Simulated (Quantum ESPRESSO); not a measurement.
# GdB2: parallel and opposed starts

Aim: find out which collinear order of GdB2 costs least.

Main program and level: Quantum ESPRESSO 7.5; PBE with U = 3.6 eV on Gd f (atomic projectors); plane waves with SSSP 1.3 efficiency PBE potentials, no spin-orbit coupling.

## (1) The starting structure

It takes space group P6/mmm (No. 191, hexagonal). The conventional cell has a = 3.315 Å, b = 3.315 Å, c = 3.936 Å, α = 90.00°, β = 90.00°, γ = 120.00°. Nearest to Gd lie 12 B at 2.75 Å. Nearest to B lie 3 B at 1.91 Å and 6 Gd at 2.75 Å. Farther neighbours are not listed.

As a file:

```cif
data_structure
_symmetry_space_group_name_H-M 'P6/mmm'
_symmetry_Int_Tables_number 191
_cell_length_a 3.3150
_cell_length_b 3.3150
_cell_length_c 3.9360
_cell_angle_alpha 90.000
_cell_angle_beta 90.000
_cell_angle_gamma 120.000
_cell_volume 37.46
loop_
_atom_site_label
_atom_site_type_symbol
_atom_site_symmetry_multiplicity
_atom_site_Wyckoff_symbol
_atom_site_fract_x
_atom_site_fract_y
_atom_site_fract_z
_atom_site_occupancy
Gd1 Gd 1 a 0.00000 0.00000 0.00000 1
B1 B 2 d 0.33333 0.66667 0.50000 1
```

The cell comes from the Crystallography Open Database.

## (2) Run 1, typed as ferro +

The signs are those of the starting moments on the seeded atoms, the atoms that are given a moment.

File pw.in:

```
&CONTROL
  calculation = 'scf'
  prefix = 'pwscf'
  outdir = './tmp'
  pseudo_dir = './pseudo'
  disk_io = 'nowf'
/
&SYSTEM
  ibrav = 0
  celldm(1) = 8
  nat = 3
  ntyp = 2
  ecutwfc = 50
  ecutrho = 400
  nbnd = 23
  occupations = 'smearing'
  smearing = 'fd'
  degauss = 0.00734986
  nspin = 2
  starting_magnetization(1) = 0.3889
  starting_magnetization(2) = 0
/
&ELECTRONS
  conv_thr = 6d-09
  electron_maxstep = 150
  mixing_beta = 0.3
/
ATOMIC_SPECIES
Gd    157.2500 Gd.paw.z_18.atompaw.wentzcovitch.v1.2.upf
B      10.8100 b_pbe_v1.4.uspp.F.UPF
CELL_PARAMETERS alat
   0.7830552628918    0.0000000000000    0.0000000000000
  -0.3915276314459    0.6781457502207    0.0000000000000
   0.0000000000000    0.0000000000000    0.9297452533159
ATOMIC_POSITIONS crystal
Gd      0.0000000000    0.0000000000    0.0000000000
B       0.3333333333    0.6666666667    0.5000000000
B       0.6666666667    0.3333333333    0.5000000000
K_POINTS automatic
10 10 10 0 0 0
HUBBARD {atomic}
U Gd-4f 3.6000
```

Command:

```bash
> OMP_NUM_THREADS=1 mpirun -n 4 pw.x -nk 4 -in pw.in > pw.out
```

The program printed:

```text
Program PWSCF v.7.5 starts

     file Gd.paw.z_18.atompaw.wentzcovitch.v1.2.upf: wavefunction(s)  6S 0P 5D 0D 4F 0F renormalized
     Message from routine setup:
     using ibrav=0 with symmetry is DISCOURAGED, use correct ibrav instead

     K-points division:     npool     =       4
     Subspace diagonalization in iterative solution of the eigenvalue problem:

     G-vector sticks info
     --------------------
     sticks:   dense  smooth     PW     G-vecs:    dense   smooth      PW
     Sum        1069     547    163                34103    12039    2053

     Using Slab Decomposition

     bravais-lattice index     =            0
     lattice parameter (alat)  =       8.0000  a.u.
     unit-cell volume          =     252.7839 (a.u.)^3
     number of atoms/cell      =            3
     number of atomic types    =            2
     number of electrons       =        24.00
     number of Kohn-Sham states=           23
     kinetic-energy cutoff     =      50.0000  Ry
     charge density cutoff     =     400.0000  Ry
     scf convergence threshold =      6.0E-09
     mixing beta               =       0.3000
     number of iterations used =            8  plain     mixing
     Exchange-correlation=  SLA  PW   PBX  PBC
                           (   1   4   3   4   0   0   0)
     Hubbard projectors: atomic
     Hubbard parameters of DFT+U (Dudarev formulation) in eV:
     U(Gd-4f) =  3.6000

     Internal variables: lda_plus_u =T, lda_plus_u_kind = 0

     Internal variables: orbital_resolved =F, hub_pot_fix =F, apply_U = F

     celldm(1)=   8.000000  celldm(2)=   0.000000  celldm(3)=   0.000000
     celldm(4)=   0.000000  celldm(5)=   0.000000  celldm(6)=   0.000000

     crystal axes: (cart. coord. in units of alat)
               a(1) = (   0.783055   0.000000   0.000000 )
               a(2) = (  -0.391528   0.678146   0.000000 )
               a(3) = (   0.000000   0.000000   0.929745 )

     reciprocal axes: (cart. coord. in units 2 pi/alat)
               b(1) = (  1.277049  0.737305 -0.000000 )
               b(2) = (  0.000000  1.474609  0.000000 )
               b(3) = (  0.000000 -0.000000  1.075563 )

     PseudoPot. # 1 for Gd read from file:
     Gd.paw.z_18.atompaw.wentzcovitch.v1.2.upf
     Pseudo is Projector augmented-wave + core cor, Zval = 18.0
     Generated using ATOMPAW code
     Shape of augmentation charge: BESSEL
     Using radial grid of 1110 points,  8 beta functions with:
                l(1) =   0
                l(2) =   0
                l(3) =   1
                l(4) =   1
                l(5) =   2
                l(6) =   2
                l(7) =   3
                l(8) =   3
     Q(r) pseudized with 0 coefficients

     PseudoPot. # 2 for B  read from file:
     b_pbe_v1.4.uspp.F.UPF
     Pseudo is Ultrasoft + core correction, Zval =  3.0
     Generated by new atomic code, or converted to UPF format
     Using radial grid of  781 points,  4 beta functions with:
                l(1) =   0
                l(2) =   0
                l(3) =   1
                l(4) =   1
     Q(r) pseudized with  8 coefficients,  rinner =    1.100   1.100   1.100

     atomic species   valence    mass     pseudopotential
     Gd               18.00   157.25000     Gd( 1.00)
     B                 3.00    10.81000     B ( 1.00)

     Starting magnetic structure
     atomic species   magnetization
     Gd              0.389
     B               0.000

     24 Sym. Ops., with inversion, found

   Cartesian axes

     site n.     atom                  positions (alat units)
         1        Gd     tau(   1) = (   0.0000000   0.0000000   0.0000000  )
         2        B      tau(   2) = (  -0.0000000   0.4520972   0.4648726  )
         3        B      tau(   3) = (   0.3915276   0.2260486   0.4648726  )

     number of k points=    84  Fermi-Dirac smearing, width (Ry)=  0.0073
                       cart. coord. in units 2pi/alat
        k(    1) = (   0.0000000   0.0000000   0.0000000), wk =   0.0010000
        k(    2) = (   0.0000000   0.0000000   0.1075563), wk =   0.0020000
        k(    3) = (   0.0000000   0.0000000   0.2151127), wk =   0.0020000
        k(    4) = (   0.0000000   0.0000000   0.3226690), wk =   0.0020000
        k(    5) = (   0.0000000   0.0000000   0.4302254), wk =   0.0020000
        [... 79 further k-points ...]

     Dense  grid:    34103 G-vectors     FFT dimensions: (  40,  40,  48)

     Smooth grid:    12039 G-vectors     FFT dimensions: (  30,  30,  36)

     Generating pointlists ...
     new r_m :   0.2675 (alat units)  2.1399 (a.u.) for type    1
     new r_m :   0.1865 (alat units)  1.4919 (a.u.) for type    2

     Initial potential from superposition of free atoms

     starting charge      23.9943, renormalised to      24.0000

     STARTING HUBBARD OCCUPATIONS:

     =================== HUBBARD OCCUPATIONS ===================
     ------------------------ ATOM    1 ------------------------
     Tr[ns(  1)] (up, down, total) =   7.00000  0.00000  7.00000
     Atomic magnetic moment for atom   1 =   7.00000
     [... lines left out ...]
     Number of occupied Hubbard levels =    7.0000

     Atomic wfc used for Hubbard projectors are NOT orthogonalized

     Starting wfcs are   40 randomized atomic wfcs
     Checking if some PAW data can be deallocated...

     Self-consistent Calculation

     iteration #  1     ecut=    50.00 Ry     beta= 0.30
     Davidson diagonalization with overlap
     ethr =  1.00E-02,  avg # of iterations =  2.2

     =================== HUBBARD OCCUPATIONS ===================
     ------------------------ ATOM    1 ------------------------
     Tr[ns(  1)] (up, down, total) =   6.98465  0.04327  7.02792
     Atomic magnetic moment for atom   1 =   6.94138
     [... lines left out ...]
     Number of occupied Hubbard levels =    7.0279

     total energy              =    -696.72331015 Ry
     estimated scf accuracy    <       0.43263132 Ry

     total magnetization       =     7.48 Bohr mag/cell
     absolute magnetization    =     7.55 Bohr mag/cell

     iteration #  2     ecut=    50.00 Ry     beta= 0.30
     Davidson diagonalization with overlap
     ethr =  1.80E-03,  avg # of iterations =  1.6

     total energy              =    -696.83417027 Ry
     estimated scf accuracy    <       0.13477233 Ry

     total magnetization       =     7.55 Bohr mag/cell
     absolute magnetization    =     7.64 Bohr mag/cell

     iteration #  3     ecut=    50.00 Ry     beta= 0.30
     Davidson diagonalization with overlap
     ethr =  5.62E-04,  avg # of iterations =  1.9

     total energy              =    -696.87807101 Ry
     estimated scf accuracy    <       0.04475094 Ry

     total magnetization       =     7.49 Bohr mag/cell
     absolute magnetization    =     7.59 Bohr mag/cell

     [... further iterations left out ...]

     iteration #  8     ecut=    50.00 Ry     beta= 0.30
     Davidson diagonalization with overlap
     ethr =  4.68E-08,  avg # of iterations =  1.7

     total energy              =    -696.88172648 Ry
     estimated scf accuracy    <       0.00000490 Ry

     total magnetization       =     7.31 Bohr mag/cell
     absolute magnetization    =     7.39 Bohr mag/cell

     iteration #  9     ecut=    50.00 Ry     beta= 0.30
     Davidson diagonalization with overlap
     ethr =  2.04E-08,  avg # of iterations =  2.9

     total energy              =    -696.88174085 Ry
     estimated scf accuracy    <       0.00000057 Ry

     total magnetization       =     7.29 Bohr mag/cell
     absolute magnetization    =     7.38 Bohr mag/cell

     iteration # 10     ecut=    50.00 Ry     beta= 0.30
     Davidson diagonalization with overlap
     ethr =  2.37E-09,  avg # of iterations =  2.4

     total energy              =    -696.88174118 Ry
     estimated scf accuracy    <       0.00000011 Ry

     total magnetization       =     7.29 Bohr mag/cell
     absolute magnetization    =     7.37 Bohr mag/cell

     iteration # 11     ecut=    50.00 Ry     beta= 0.30
     Davidson diagonalization with overlap
     ethr =  4.61E-10,  avg # of iterations =  3.3

     Magnetic moment per site  (integrated on atomic sphere of radius R)
     atom   1 (R=0.267)  charge= 15.1756  magn=  7.0452
     atom   2 (R=0.186)  charge=  1.5398  magn= -0.0142
     atom   3 (R=0.186)  charge=  1.5398  magn= -0.0142

     End of self-consistent calculation

     =================== HUBBARD OCCUPATIONS ===================
     ------------------------ ATOM    1 ------------------------
     Tr[ns(  1)] (up, down, total) =   7.00437  0.05394  7.05831
     Atomic magnetic moment for atom   1 =   6.95042
     [... lines left out ...]
     Number of occupied Hubbard levels =    7.0583

     Number of k-points >= 100: set verbosity='high' to print the bands.

     the Fermi energy is    14.1777 ev

!    total energy              =    -696.88174150 Ry
     estimated scf accuracy    <          2.8E-09 Ry
     smearing contrib. (-TS)   =      -0.00291279 Ry
     internal energy E=F+TS    =    -696.87882871 Ry

     The total energy is F=E-TS. E is the sum of the following terms:
     one-electron contribution =     -81.99157087 Ry
     hartree contribution      =      59.64563738 Ry
     xc contribution           =     -29.62439712 Ry
     ewald contribution        =    -179.25789389 Ry
     Hubbard energy            =       0.00649578 Ry
     one-center paw contrib.   =    -465.65710000 Ry

     total magnetization       =     7.29 Bohr mag/cell
     absolute magnetization    =     7.37 Bohr mag/cell

     convergence has been achieved in  11 iterations

=------------------------------------------------------------------------------=
   JOB DONE.
=------------------------------------------------------------------------------=
```

Wall time 50 s (4 MPI ranks of Intel Xeon Platinum 8259CL at 2.50GHz (Skylake/Cascade Lake), shared host); peak memory 0.75 GiB; 3.3 min of CPU time.

Spin moment in the atom's sphere by atom:

```csv
atom,spin moment in the atom's sphere (μB)
Gd1,7.05
B2,-0.01
B3,-0.01
```

This step gave:

| Quantity | Value |
| --- | --- |
| smearing term TS | 0.03963 eV |
| magnetization | 7.291 μB |
| absolute magnetization | 7.372 μB |
| final state | ferromagnetic |

Spin density in the ab plane at fractional z = 0.500, with atoms of B within 0.2 Å of it.

Ten even steps from '0' (-1.40 × 1e-2 e/Å³) to '9' (0.98 × 1e-2 e/Å³), each cell a mean:
```
99864200257899
98753001367899
76532112467888
54322222356776
31012101234554
00012000123321
01232100012100
23444210012101
56665421222123
78876532112356
89887531013578
99987420025789
99976310136799
```
Columns run along a (3.3 Å), rows up along b (3.3 Å). Atoms in or near the plane, at fractional coordinates: B at (0.33, 0.67), B at (0.67, 0.33).

Valence density in the ab plane at fractional z = 0.500, with atoms of B within 0.2 Å of it. It is the smooth field of the valence electrons, not physical close to the nuclei.

Ten even steps from '_' (0.09 e/Å³) to '@' (0.72 e/Å³), each cell a mean:
```
____..::++##@@%%##==::..____
__..::==##@@@@%%**==::..____
::--++##%%%%%%%%**==::......
--++##%%####%%%%**==--::::::
**%%@@%%##%%@@%%##++++==++++
%%@@@@%%%%@@@@%%%%##########
%%%%%%%%%%%%%%@@@@@@%%%%@@@@
****++++****##@@@@%%##@@@@%%
==------==++##%%%%####%%##++
::....::--==##%%%%%%%%##++--
______..::==##@@@@@@##++::..
______..::++##@@@@##==::..__
______..--++##%%##++--..____
```
Columns run along a (3.3 Å), rows up along b (3.3 Å). Atoms in or near the plane, at fractional coordinates: B at (0.33, 0.67), B at (0.67, 0.33).

(Continued in part 2 of 3.)

[Logs and program files are shortened in this print: banners, set-up blocks, solver, clock and traceback lines can be left out without a mark of their own.]

[Logs are printed without paths, hosts, clocks, repeated set-up lines and the standing remarks that a program may print on its own settings, such as how far it seeks lower states.]

[Hosts, paths, dates, database ids (printed as entryN), source tags and the programs' standing remarks are cut or masked in the printed files.]

[Where a cell is said to come from a database of computed structures, the database is the Materials Project.]
